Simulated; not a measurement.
# Angle-resolved view of trilayer T-MoS2

Wanted: the bands by layer, the work function or ionisation potential, and valence spectra of trilayer T-MoS2.

Method: DFT, LDA, plane-wave PAW, default files, scalar-relativistic.

The database entry behind the starting cell has ideal inner coordinates that were not refined, so it need not match the best structure at ambient conditions.

## (1) The structure

The structure is trigonal, space group R-3m (No. 166). Conventional cell: a = 3.171 Å, b = 3.171 Å, c = 18.345 Å, α = 90.00°, β = 90.00°, γ = 120.00°. Mo has 6 S at 2.39 Å nearest. S has 3 Mo at 2.39 Å nearest. Farther neighbours and most contacts between anions are not listed.

## (2) The crystal that the slab is cut from

The crystal itself, as given and without relaxation, is the reference for what the surface changes.

Contents of input.yaml:

```yaml
crystal:
  lattice:
    - [1.5855, 0.9153888518, 6.1149966667]
    - [-1.5855, 0.9153888518, 6.1149966667]
    - [0.0, -1.8307777036, 6.1149966667]
  atoms:
    - { symbol: Mo, position: [0.0, 0.0, 0.0] }
    - { symbol: S, position: [0.25, 0.25, 0.25] }
    - { symbol: S, position: [0.75, 0.75, 0.75] }
kpoints:
  mp_grid: { grid: [10, 10, 10] }
scf:
  occupations: { method: fermi_dirac, width: 0.02 }
  n_extra_bands: 12
hamiltonian:
  xc: lda
  pseudopotentials: { kind: paw }
output:
  forces: true
  stress: true
  efg: { contact_densities: true }
  dos:
    projected: true
    de: 0.05
    e_range: [-30, 12]
    nscf_kmesh: { grid: [14, 14, 14] }
```

Command:

```
$ dft run input.yaml --threads 4 --pin off --max-ram 8192MiB --backend cpu --events-out ev --progress --plain --runs-dir out
```

Numbers of over 12 decimals in the logs are rounded to 6 here.

The program printed:

```text
basis.fft_grid_basis auto: the FFT boxes are laid along the combinations [[1, 0, -1], [0, 1, -1], [0, 0, 1]] of the cell's own vectors, 3.171, 3.171 and 6.383 Å long. The dense box has 24×24×45 points. Along the cell's own vectors, as sized, it would have 45×45×45, 3.52 times as many. Of the 12 symmetry operations that the crystal satisfies within crystal.symmetry.tolerance (time reversal apart; of a slab, those that [...]
scf.n_extra_bands = 12 over 13 filled bands (N_el = 26.0): the run solves 25 bands
Mo: output.efg is read without spin–orbit coupling, which moves field gradients at and beside such atoms by some per cent and up to a factor of two; PAW files take it under magnetization.noncollinear and magnetization.spin_orbit
Engine: dft, aarch64-unknown-linux-gnu
Pseudopotentials: kind: paw
Pseudopotential: Mo, paw, valence charge 14, recommended cutoff 420 eV (normal), Mo.paw
Pseudopotential: S, paw, valence charge 6, recommended cutoff 420 eV (normal), S.paw
Functional definition: SPW92
  exchange = slater_x
  correlation = pw_c
Crystal: 3 atoms, lattice volume = 53.250 Å³
Basis set: ecut = 420 eV, 1023 PW (Γ), FFT grids on a1−a3, a2−a3, a3
Bands: 25, of which v1, the nominal top of the filled ones, is band 13 counted from 1 (12 counted from 0)
Symmetry: 12 space group operations
Space group: R-3m (ITA 166), of the structure as read, at distance tolerance 3.8e-5 Å
k-points: 116 of 1000
Non-local potential: Mo, projectors of the file, l = 0: 3, l = 1: 2, l = 2: 2, l = 3: 1
Non-local potential: S, projectors of the file, l = 0: 2, l = 1: 2, l = 2: 2
PAW form: soft (Blöchl's): semilocal exchange-correlation on the pseudo side does not see the compensation charge
PAW frozen core: Mo, regenerated for the run's functional, and the local potential with it (the file was generated under x = pbe(κ = 0.804, μ = 0.219515), c = pbe(β = 0.066725))
PAW frozen core: S, regenerated for the run's functional, and the local potential with it (the file was generated under x = pbe(κ = 0.804, μ = 0.219515), c = pbe(β = 0.066725))
PAW one-centre angular grid: Mo, 590 points (default); XC on 64 Gauss nodes
PAW one-centre angular grid: S, 110 points (default); XC on 64 Gauss nodes
Initial density: superposition of atomic densities (neutral atoms: chi_scale 0, normalization atom), corrected by the library's trained network
Initial wavefunctions: pseudopotential atomic-orbital guess
Functional: x = slater, c = lda
SCF iter   1: F=—  HF=-6584.045373 eV  |F-HF|=—  |Δ(HF+E_count)|=         —  Δρ=7.44e-3  dr2=1.56e-2  ethr=1.77e-3  ⟨swp⟩=6.3  Hψ=15825  notcnv=0  defer=112
preconditioner: auto → LDOS  [metal: Δε(μ)=0.004 eV  Ē_g=13.184 eV  σ=0.020 eV  W_gap=0.05  n_scr=16 (ndim 8)  ℏωp=21.6 eV  f_vac=0.014  D(μ)=0.71/eV (n_scr^D=2)  β→1.0]
SCF iter   2: F=—  HF=-6584.043479 eV  |F-HF|=—  |Δ(HF+E_count)|=   1.89e-3  Δρ=2.69e-3  dr2=7.28e-3  ethr=5.98e-5  ⟨swp⟩=2.1  Hψ=5807  notcnv=0  defer=619
SCF iter   3: F=—  HF=-6584.041667 eV  |F-HF|=—  |Δ(HF+E_count)|=   1.81e-3  Δρ=6.52e-4  dr2=8.24e-4  ethr=2.80e-5  ⟨swp⟩=2.3  Hψ=3992  notcnv=0  defer=619
SCF iter   4: F=—  HF=-6584.041483 eV  |F-HF|=—  |Δ(HF+E_count)|=   1.84e-4  Δρ=1.99e-4  dr2=1.73e-5  ethr=3.17e-6  ⟨swp⟩=2.1  Hψ=2950  notcnv=0  defer=619
SCF iter   5: F=—  HF=-6584.041477 eV  |F-HF|=—  |Δ(HF+E_count)|=   6.21e-6  Δρ=4.01e-5  dr2=1.27e-6  ethr=6.67e-8  ⟨swp⟩=2.3  Hψ=3460  notcnv=0  defer=619
SCF iter   6: F=-6584.041477 eV  HF=-6584.041477 eV  |F-HF|=6.06e-9  |Δ(HF+E_count)|=   1.60e-7  Δρ=9.10e-6  dr2=3.70e-8  ethr=3.85e-10  ⟨swp⟩=8.3  Hψ=15040  notcnv=0
SCF 1 converged in 6 iterations: F = -6584.041477 eV  dr2 = 3.70e-8
  greatest PAW one-centre occupation: 0.999 electrons in one spin orbital (limit 2), on the Mo atom at site 0 (counted from 0), in its partial waves of l = 0
NSCF: frozen V_eff on 288 k-points
SCF converged after 6 iterations
Free energy (F): -6584.041477 eV
Harris-Foulkes:  -6584.041477 eV  (|F-HF|=6.06e-9)
Internal energy: -6584.040534 eV  (E = F + TS)
E sigma→0 (E₀):  -6584.041005 eV
Entropy (-TS):   -0.000943 eV (-0.314 meV/atom)
Fermi energy:    11.007982 eV
--- Per-component energies (eV) ---
  E_band       = -160.202449
  E_kinetic    = 658.766336
  E_local      = -1986.736443  (includes V_loc(G=0)·N_el)
  E_nonlocal   = 206.652016
  E_hartree    = 762.560277
  E_xc         = -376.203794
  E_vxc        = -405.770185  (∫ρ·V_xc dr)
  E_paw        = -4226.917713  (= ΣΔE_a)
  E_vpaw       = -158.238968  (= ΣTr[D̂ρ^β])
  E_aug_tail   = 0.000025  (compensation charges beyond the density's cutoff)
  E_ewald      = -1622.940449
  E_core_change = 0.779211  (= ΣΔE_core)
  E_smearing   = -0.000943  (= −TS)
  E_closure    = 0.000000  (closes the sum)
  Σ components = -6584.041477   (vs F -6584.041477, Δ=0.00e0)
--- Forces (eV/Å), atoms counted from 1 ---
  atom   1  Mo     0.00000000     0.00000000     0.00000000
  atom   2  S      0.00000000    -0.00000000    -0.57174016
  atom   3  S     -0.00000000     0.00000000     0.57174016
  max |Σ_I F_I| component: 1.11e-16 eV/Å
--- Stress (GPa, compression-positive) ---
       -1.488816       0.000000       0.000000
        0.000000      -1.488816      -0.000000
        0.000000      -0.000000       3.205134
  P = ⅓ Tr σ = 0.0758 GPa (0.758 kbar)
--- PAW observables at the nuclei: V_zz in 10²¹ V/m², potentials from the cell's mean, atoms counted from 1 ---
  atom   1  Mo V_zz =   -11.077720   η = 0.0000   by run symmetry: allowed
            electrostatic potential = -6351.474094 V   contact ρ = 592713.794974 e/Å³
  atom   2  S  V_zz =    -5.203916   η = 0.0000   by run symmetry: allowed
            electrostatic potential = -1636.954248 V   contact ρ = 19608.091297 e/Å³
  atom   3  S  V_zz =    -5.203916   η = 0.0000   by run symmetry: allowed
            electrostatic potential = -1636.954248 V   contact ρ = 19608.091297 e/Å³
--- Band table (eV; the first three rows and the last of 116) ---
  k-point 0: bands = [... 9 lower, 9.2222, 9.6842, 9.9003, 9.9003, 10.7373, 10.7373, 14.3449, 14.3449, ... 8 higher]
  k-point 1: bands = [... 9 lower, 8.9964, 9.3659, 9.4004, 9.8113, 10.9392, 11.2397, 13.8733, 14.2347, ... 8 higher]
  k-point 2: bands = [... 9 lower, 7.4192, 8.9256, 9.2740, 9.6194, 11.2796, 11.7340, 13.6665, 14.1249, ... 8 higher]
  k-point 115: bands = [... 9 lower, 7.0273, 9.9109, 9.9109, 10.6347, 10.6347, 10.9240, 14.4607, 14.4607, ... 8 higher]
```

Wall time 6.9 s (4 threads of Arm Neoverse V1, shared host); peak memory 0.46 GiB; 25 s of CPU time.

Reading the cycles: dr2 is the Hartree energy of the density residual (eV), the measure of convergence; HF is the Harris–Foulkes estimate of the energy, which meets the free energy F at convergence.

This step gave:

```yaml
free_energy: -6584.0415 eV
energy_at_zero_smearing: -6584.0410 eV
smearing_term_ts: 9.43e-4 eV
fermi_energy: 11.01 eV
symmetry_operations: 12
pressure: 0.07583 GPa
zero_of_energy: Fermi level
share_of_occupied_states_in_no_projected_shell: 0.011 of the occupied states in the window
dos_at_the_fermi_level: 1.101 states/eV/cell
```

The spectra weight each projected shell by its atomic cross section (Dirac–Hartree–Slater) and angular factor, for unpolarised light with the analyser at 54.7° from the beam. Broadening, on top of any smearing of the DOS itself: a Gaussian of 0.1 eV and a Lorentzian of 0.2 eV plus 0.03 times the binding energy (full widths), Fermi edge at 77 K. Curves are cut 10 eV under the photon energy, above any shell that the free atom's threshold puts out of reach, or at the lower edge of the window: 11.2 eV at 21.2 eV, 16.6 eV at 150 eV, 16.6 eV at 900 eV, 16.6 eV at 1486.7 eV and 16.6 eV at 8047.8 eV. Dipole terms alone, which is rough above 3 keV; no background, satellites or final-state effects.

How the area divides among the shells (%):

| shell | 21.2 eV | 150 eV | 900 eV | 1486.7 eV | 8047.8 eV |
| --- | --- | --- | --- | --- | --- |
| Mo 5s | 0.0 | 0.4 | 0.7 | 1.1 | 5.1 |
| Mo 4d | 72.7 | 22.7 | 46.9 | 43.3 | 17.1 |
| S 3s | 0.0 | 21.5 | 26.8 | 34.0 | 68.1 |
| S 3p | 27.2 | 55.3 | 25.5 | 21.3 | 9.3 |

Cross sections used, in Mb an electron:

| shell | 21.2 eV | 150 eV | 900 eV | 1486.7 eV | 8047.8 eV |
| --- | --- | --- | --- | --- | --- |
| Mo 5s | 0.022 | 0.0084 | 5.2e-4 | 2.2e-4 | 7.6e-6 |
| Mo 4d | 5.0 | 0.047 | 0.0033 | 8.4e-4 | 2.5e-6 |
| S 3s | - | 0.067 | 0.0028 | 9.8e-4 | 1.5e-5 |
| S 3p | 1.1 | 0.071 | 0.0011 | 2.5e-4 | 8.4e-7 |

At the Fermi level the DOS is 1.10 states/eV a cell, and on the broadened curves S 3p holds 50 % of the total there.

## (3) Relaxation

System of this step: MoS2. The cell holds 9 atoms: 6 S and 3 Mo. Cell: a = 3.171 Å, b = 3.171 Å, c = 30.287 Å, α = 90.0°, β = 90.0°, γ = 120.0°. It derives from MoS2. How the cell was made: sheets cut from a layered crystal; 3 sheets. Regions: L1, 1 atom (1 S); L2, 1 atom (1 Mo); L3, 1 atom (1 S); mid, 1 atom (1 Mo); rest, 5 atoms (4 S and 1 Mo). Vacuum lies along c.

Levels and vacuum steps follow bond lengths, so the atoms are relaxed first. A dispersion term is on, which sets the spacing of the sheets. Its parameters are those fitted for PBE, a rough choice beside LDA, which binds strongly by itself.

Contents of input.yaml:

```yaml
crystal:
  lattice:
    - [3.171, 0.0, 0.0]
    - [-1.5855, 2.746166555, 0.0]
    - [0.0, 0.0, 30.2874916668]
  atoms:
    - { symbol: S, position: [0.666666667, 0.333333333, 0.752373023] }
    - { symbol: Mo, position: [0.0, 0.0, 0.701898418] }
    - { symbol: S, position: [0.333333333, 0.666666667, 0.651423814] }
    - { symbol: S, position: [0.0, 0.0, 0.550474605] }
    - { symbol: Mo, position: [0.333333333, 0.666666667, 0.5] }
    - { symbol: S, position: [0.666666667, 0.333333333, 0.449525395] }
    - { symbol: S, position: [0.333333333, 0.666666667, 0.348576186] }
    - { symbol: Mo, position: [0.666666667, 0.333333333, 0.298101582] }
    - { symbol: S, position: [0.0, 0.0, 0.247626977] }
kpoints:
  mp_grid: { grid: [12, 12, 1] }
scf:
  occupations: { method: fermi_dirac, width: 0.02 }
  n_extra_bands: 9
hamiltonian:
  xc: lda
  pseudopotentials: { kind: paw }
  dispersion: d3bj
output:
  forces: true
  write_potential: true
  volumetric_format: []
relax:
  f_tol: 0.03
  max_steps: 45
```

The program printed:

```text
Warning: the engine holds no damping parameters fitted to this dispersion correction and functional, so the run takes those fitted to pbe (hamiltonian.dispersion, under Limitations)
[...]
Crystal: 9 atoms, lattice volume = 263.746 Å³
Basis set: ecut = 420 eV, 5141 PW (Γ)
Bands: 48, of which v1, the nominal top of the filled ones, is band 39 counted from 1 (38 counted from 0)
Symmetry: 12 space group operations
[...]
k-points: 19 of 144
[...]
SCF iter   1: F=—  HF=-19755.447599 eV  |F-HF|=—  |Δ(HF+E_count)|=         —  Δρ=6.25e-3  dr2=1.08e-1  ethr=1.77e-3  ⟨swp⟩=10.2  Hψ=4629  notcnv=0
[...]
SCF iter   6: F=-19755.432942 eV  HF=-19755.432942 eV  |F-HF|=1.75e-7  |Δ(HF+E_count)|=   4.81e-7  Δρ=8.88e-6  dr2=3.38e-7  ethr=3.23e-9  ⟨swp⟩=10.2  Hψ=7940  notcnv=0
SCF 1 converged in 6 iterations: F = -19755.432942 eV  dr2 = 3.38e-7
[...]
relax step   1: F+E_penalty+E_count = -19755.43294151 eV  Δ(F+E_penalty+E_count) = +0.000e0 eV  max|allowed force component| = 6.217e-1 eV/Å  Δτ_max = 0.0000 Å  (6 SCF iters, dr2 threshold 2.25e-5 eV, accepted)
[...]
iter 1 solved again at ethr=6.17e-4 eV; its pass at ethr=3.10e-3 eV (dr2=4.81e-1 eV) is discarded
[...]
SCF iter   6: F=-19755.587366 eV  HF=-19755.587367 eV  |F-HF|=1.29e-6  |Δ(HF+E_count)|=   3.70e-6  Δρ=1.83e-5  dr2=1.91e-6  ethr=3.10e-8  ⟨swp⟩=12.9  Hψ=9245  notcnv=0
SCF 2 converged in 6 iterations: F = -19755.587366 eV  dr2 = 1.91e-6
  Residual-converged pass: ⟨swp⟩=1.0  Hψ=988  notcnv=0  max |occ|·‖R‖ = 7.0e-9 eV (tolerance 1.0e-8 eV)  dr2=1.91e-6  dr2_onsite=1.51e-8  max |Δocc| = 1.9e-10
[...]
relax step   2: F+E_penalty+E_count = -19755.58736563 eV  Δ(F+E_penalty+E_count) = -1.544e-1 eV  max|allowed force component| = 1.798e-1 eV/Å  Δτ_max = 0.1942 Å  (6 SCF iters, dr2 threshold 2.42e-5 eV, accepted)
[...]
SCF iter   6: F=-19755.686180 eV  HF=-19755.686180 eV  |F-HF|=1.05e-7  |Δ(HF+E_count)|=   3.19e-6  Δρ=1.54e-5  dr2=6.84e-7  ethr=2.59e-9  ⟨swp⟩=11.2  Hψ=8700  notcnv=0
SCF 3 converged in 6 iterations: F = -19755.686180 eV  dr2 = 6.84e-7
relax step   3: F+E_penalty+E_count = -19755.68618001 eV  Δ(F+E_penalty+E_count) = -9.881e-2 eV  max|allowed force component| = 1.053e-1 eV/Å  Δτ_max = 0.1948 Å  (6 SCF iters, dr2 threshold 2.02e-6 eV, accepted)
[...]
relax step   4: F+E_penalty+E_count = -19755.72544005 eV  Δ(F+E_penalty+E_count) = -3.926e-2 eV  max|allowed force component| = 5.177e-2 eV/Å  Δτ_max = 0.1941 Å  (7 SCF iters, dr2 threshold 9.27e-7 eV, accepted)
SCF iter   1: F=—  HF=-19755.726147 eV  |F-HF|=—  |Δ(HF+E_count)|=         —  Δρ=6.46e-4  dr2=8.77e-4  ethr=1.31e-5  ⟨swp⟩=2.5  Hψ=1895  notcnv=0  defer=43
[...]
SCF iter   5: F=-19755.725824 eV  HF=-19755.725824 eV  |F-HF|=3.90e-8  |Δ(HF+E_count)|=   8.85e-8  Δρ=3.10e-6  dr2=5.39e-8  ethr=1.28e-10  ⟨swp⟩=11.5  Hψ=7562  notcnv=0
SCF 5 converged in 5 iterations: F = -19755.725824 eV  dr2 = 5.39e-8
relax step   5: F+E_penalty+E_count = -19755.72582384 eV  Δ(F+E_penalty+E_count) = -3.838e-4 eV  max|allowed force component| = 2.398e-3 eV/Å  Δτ_max = 0.0088 Å  (5 SCF iters, accepted)
NSCF: frozen V_eff on 19 k-points
the band table was solved once a step of the walk had ended and its energy, with any forces and stress, was formed, with the checks that follow a solve (4490 applications of the Hamiltonian). They found nothing against the state; the energy, forces and stress were not computed again (output.eigenvalues in the input reference)
WARN: The output density's exchange-correlation potential varies sharply where the density is thin. Do not read a vacuum level from v_tot or v_xc, or from such a field of the output density. On a cell that repeats whose density bears no net charge and no dipole along the vacuum's axis use v_es (v_loc + v_h of the components); under efield.dipole_correction with no amplitude use v_es + v_field, which holds any externa [...]
SCF converged after 5 iterations
Free energy (F): -19755.725824 eV
[...]
Internal energy: -19755.721224 eV  (E = F + TS)
E sigma→0 (E₀):  -19755.723524 eV
Entropy (-TS):   -0.004600 eV (-0.511 meV/atom)
Fermi energy:    4.506555 eV
[...]
--- Forces (eV/Å), atoms counted from 1 ---
  atom   1  S      0.00000000    -0.00000000     0.00112662
  atom   2  Mo     0.00000000    -0.00000000     0.00239822
  atom   3  S      0.00000000    -0.00000000     0.00089062
  atom   4  S     -0.00000000     0.00000000     0.00073809
  atom   5  Mo     0.00000000     0.00000000     0.00000000
  atom   6  S     -0.00000000    -0.00000000    -0.00073809
  atom   7  S      0.00000000     0.00000000    -0.00089062
  atom   8  Mo     0.00000000     0.00000000    -0.00239822
  atom   9  S      0.00000000     0.00000000    -0.00112662
  max |Σ_I F_I| component: 2.89e-18 eV/Å
--- Band table (eV; the first three rows and the last of 19) ---
  k-point 0: bands = [... 35 lower, 3.5855, 3.5855, 4.1244, 4.1244, 4.2751, 4.2751, 4.3739, 4.3946, ... 5 higher]
  k-point 1: bands = [... 35 lower, 3.2131, 3.4546, 3.9313, 3.9948, 4.5417, 4.5569, 4.6678, 4.7865, ... 5 higher]
  k-point 2: bands = [... 35 lower, 2.9624, 3.3535, 3.5449, 3.7094, 4.7588, 4.9704, 5.0950, 5.1127, ... 5 higher]
  k-point 18: bands = [... 35 lower, 1.5297, 4.6797, 4.6797, 5.0510, 5.1024, 5.2866, 5.2866, 5.3253, ... 5 higher]
--- Relaxed structure (5 steps of the walk, 5 accepted, 0 SCFs on fresh bases) ---
  F+E_penalty+E_count = -19755.72582384 eV   max|allowed force component| = 2.398e-3 eV/Å
  atoms:
    - { symbol: S, position: [0.666667, 0.333333, 0.735564] }
    - { symbol: Mo, position: [-1.235377514034821e-17, 0, 0.684424] }
    - { symbol: S, position: [0.333333, 0.666667, 0.633148] }
    - { symbol: S, position: [4.995983045867597e-19, 0, 0.551181] }
    - { symbol: Mo, position: [0.333333, 0.666667, 0.5] }
    - { symbol: S, position: [0.666667, 0.333333, 0.448819] }
    - { symbol: S, position: [0.333333, 0.666667, 0.366852] }
    - { symbol: Mo, position: [0.666667, 0.333333, 0.315576] }
    - { symbol: S, position: [1.1882978288593303e-17, 0, 0.264436] }
```

It took 26 s on 4 threads; peak memory 0.71 GiB.

Relaxation path:

| step | energy less that of the first step (eV) | largest force component (eV/Å) |
| --- | --- | --- |
| 1 | 0.0000 | 0.6217 |
| 2 | -0.1544 | 0.1798 |
| 3 | -0.2532 | 0.1053 |
| 4 | -0.2925 | 0.0518 |
| 5 | -0.2929 | 0.0024 |

Forces are held to the 12 operations that the run works with; a distortion that breaks them can't arise in this run.

The atoms that moved most (Å):

| atom | dx | dy | dz | length |
| --- | --- | --- | --- | --- |
| S7 | 0.000 | 0.000 | 0.554 | 0.554 |
| S3 | 0.000 | 0.000 | -0.554 | 0.554 |
| Mo8 | 0.000 | 0.000 | 0.529 | 0.529 |
| Mo2 | 0.000 | 0.000 | -0.529 | 0.529 |
| S9 | 0.000 | 0.000 | 0.509 | 0.509 |
| S1 | 0.000 | 0.000 | -0.509 | 0.509 |
| S6 | 0.000 | 0.000 | -0.021 | 0.021 |
| S4 | 0.000 | 0.000 | 0.021 | 0.021 |

The relaxed structure:

```cif
data_structure
_symmetry_space_group_name_H-M 'P 1'
_symmetry_Int_Tables_number 1
_cell_length_a 3.1710
_cell_length_b 3.1710
_cell_length_c 30.2875
_cell_angle_alpha 90.000
_cell_angle_beta 90.000
_cell_angle_gamma 120.000
_cell_volume 263.75
loop_
_atom_site_label
_atom_site_type_symbol
_atom_site_fract_x
_atom_site_fract_y
_atom_site_fract_z
_atom_site_occupancy
S1 S 0.66667 0.33333 0.73556 1
Mo2 Mo 0.00000 0.00000 0.68442 1
S3 S 0.33333 0.66667 0.63315 1
S4 S 0.00000 0.00000 0.55118 1
Mo5 Mo 0.33333 0.66667 0.50000 1
S6 S 0.66667 0.33333 0.44882 1
S7 S 0.33333 0.66667 0.36685 1
Mo8 Mo 0.66667 0.33333 0.31558 1
S9 S 0.00000 0.00000 0.26444 1
```

This step gave:

```yaml
free_energy: -19755.7258 eV
energy_at_zero_smearing: -19755.7235 eV
smearing_term_ts: 0.004600 eV
fermi_energy: 4.507 eV
work_function_upper_face: 5.384 eV
work_function_lower_face: 5.384 eV
```

The relaxation ends 33 meV an atom lower, with a largest force component of 0.0024 eV/Å.

[end of part 1 of 3]

[Logs are printed without paths, hosts, clocks, repeated set-up lines and the standing remarks that a program may print on its own settings, such as how far it seeks lower states.]

[Hosts, paths, dates, database ids (printed as entryN), source tags and the programs' standing remarks are cut or masked in the printed files.]

[Maps of the electrostatic potential energy from the program leave out the sawtooth potential of an applied field or a dipole correction, so their vacuum need not be flat; work functions include it.]
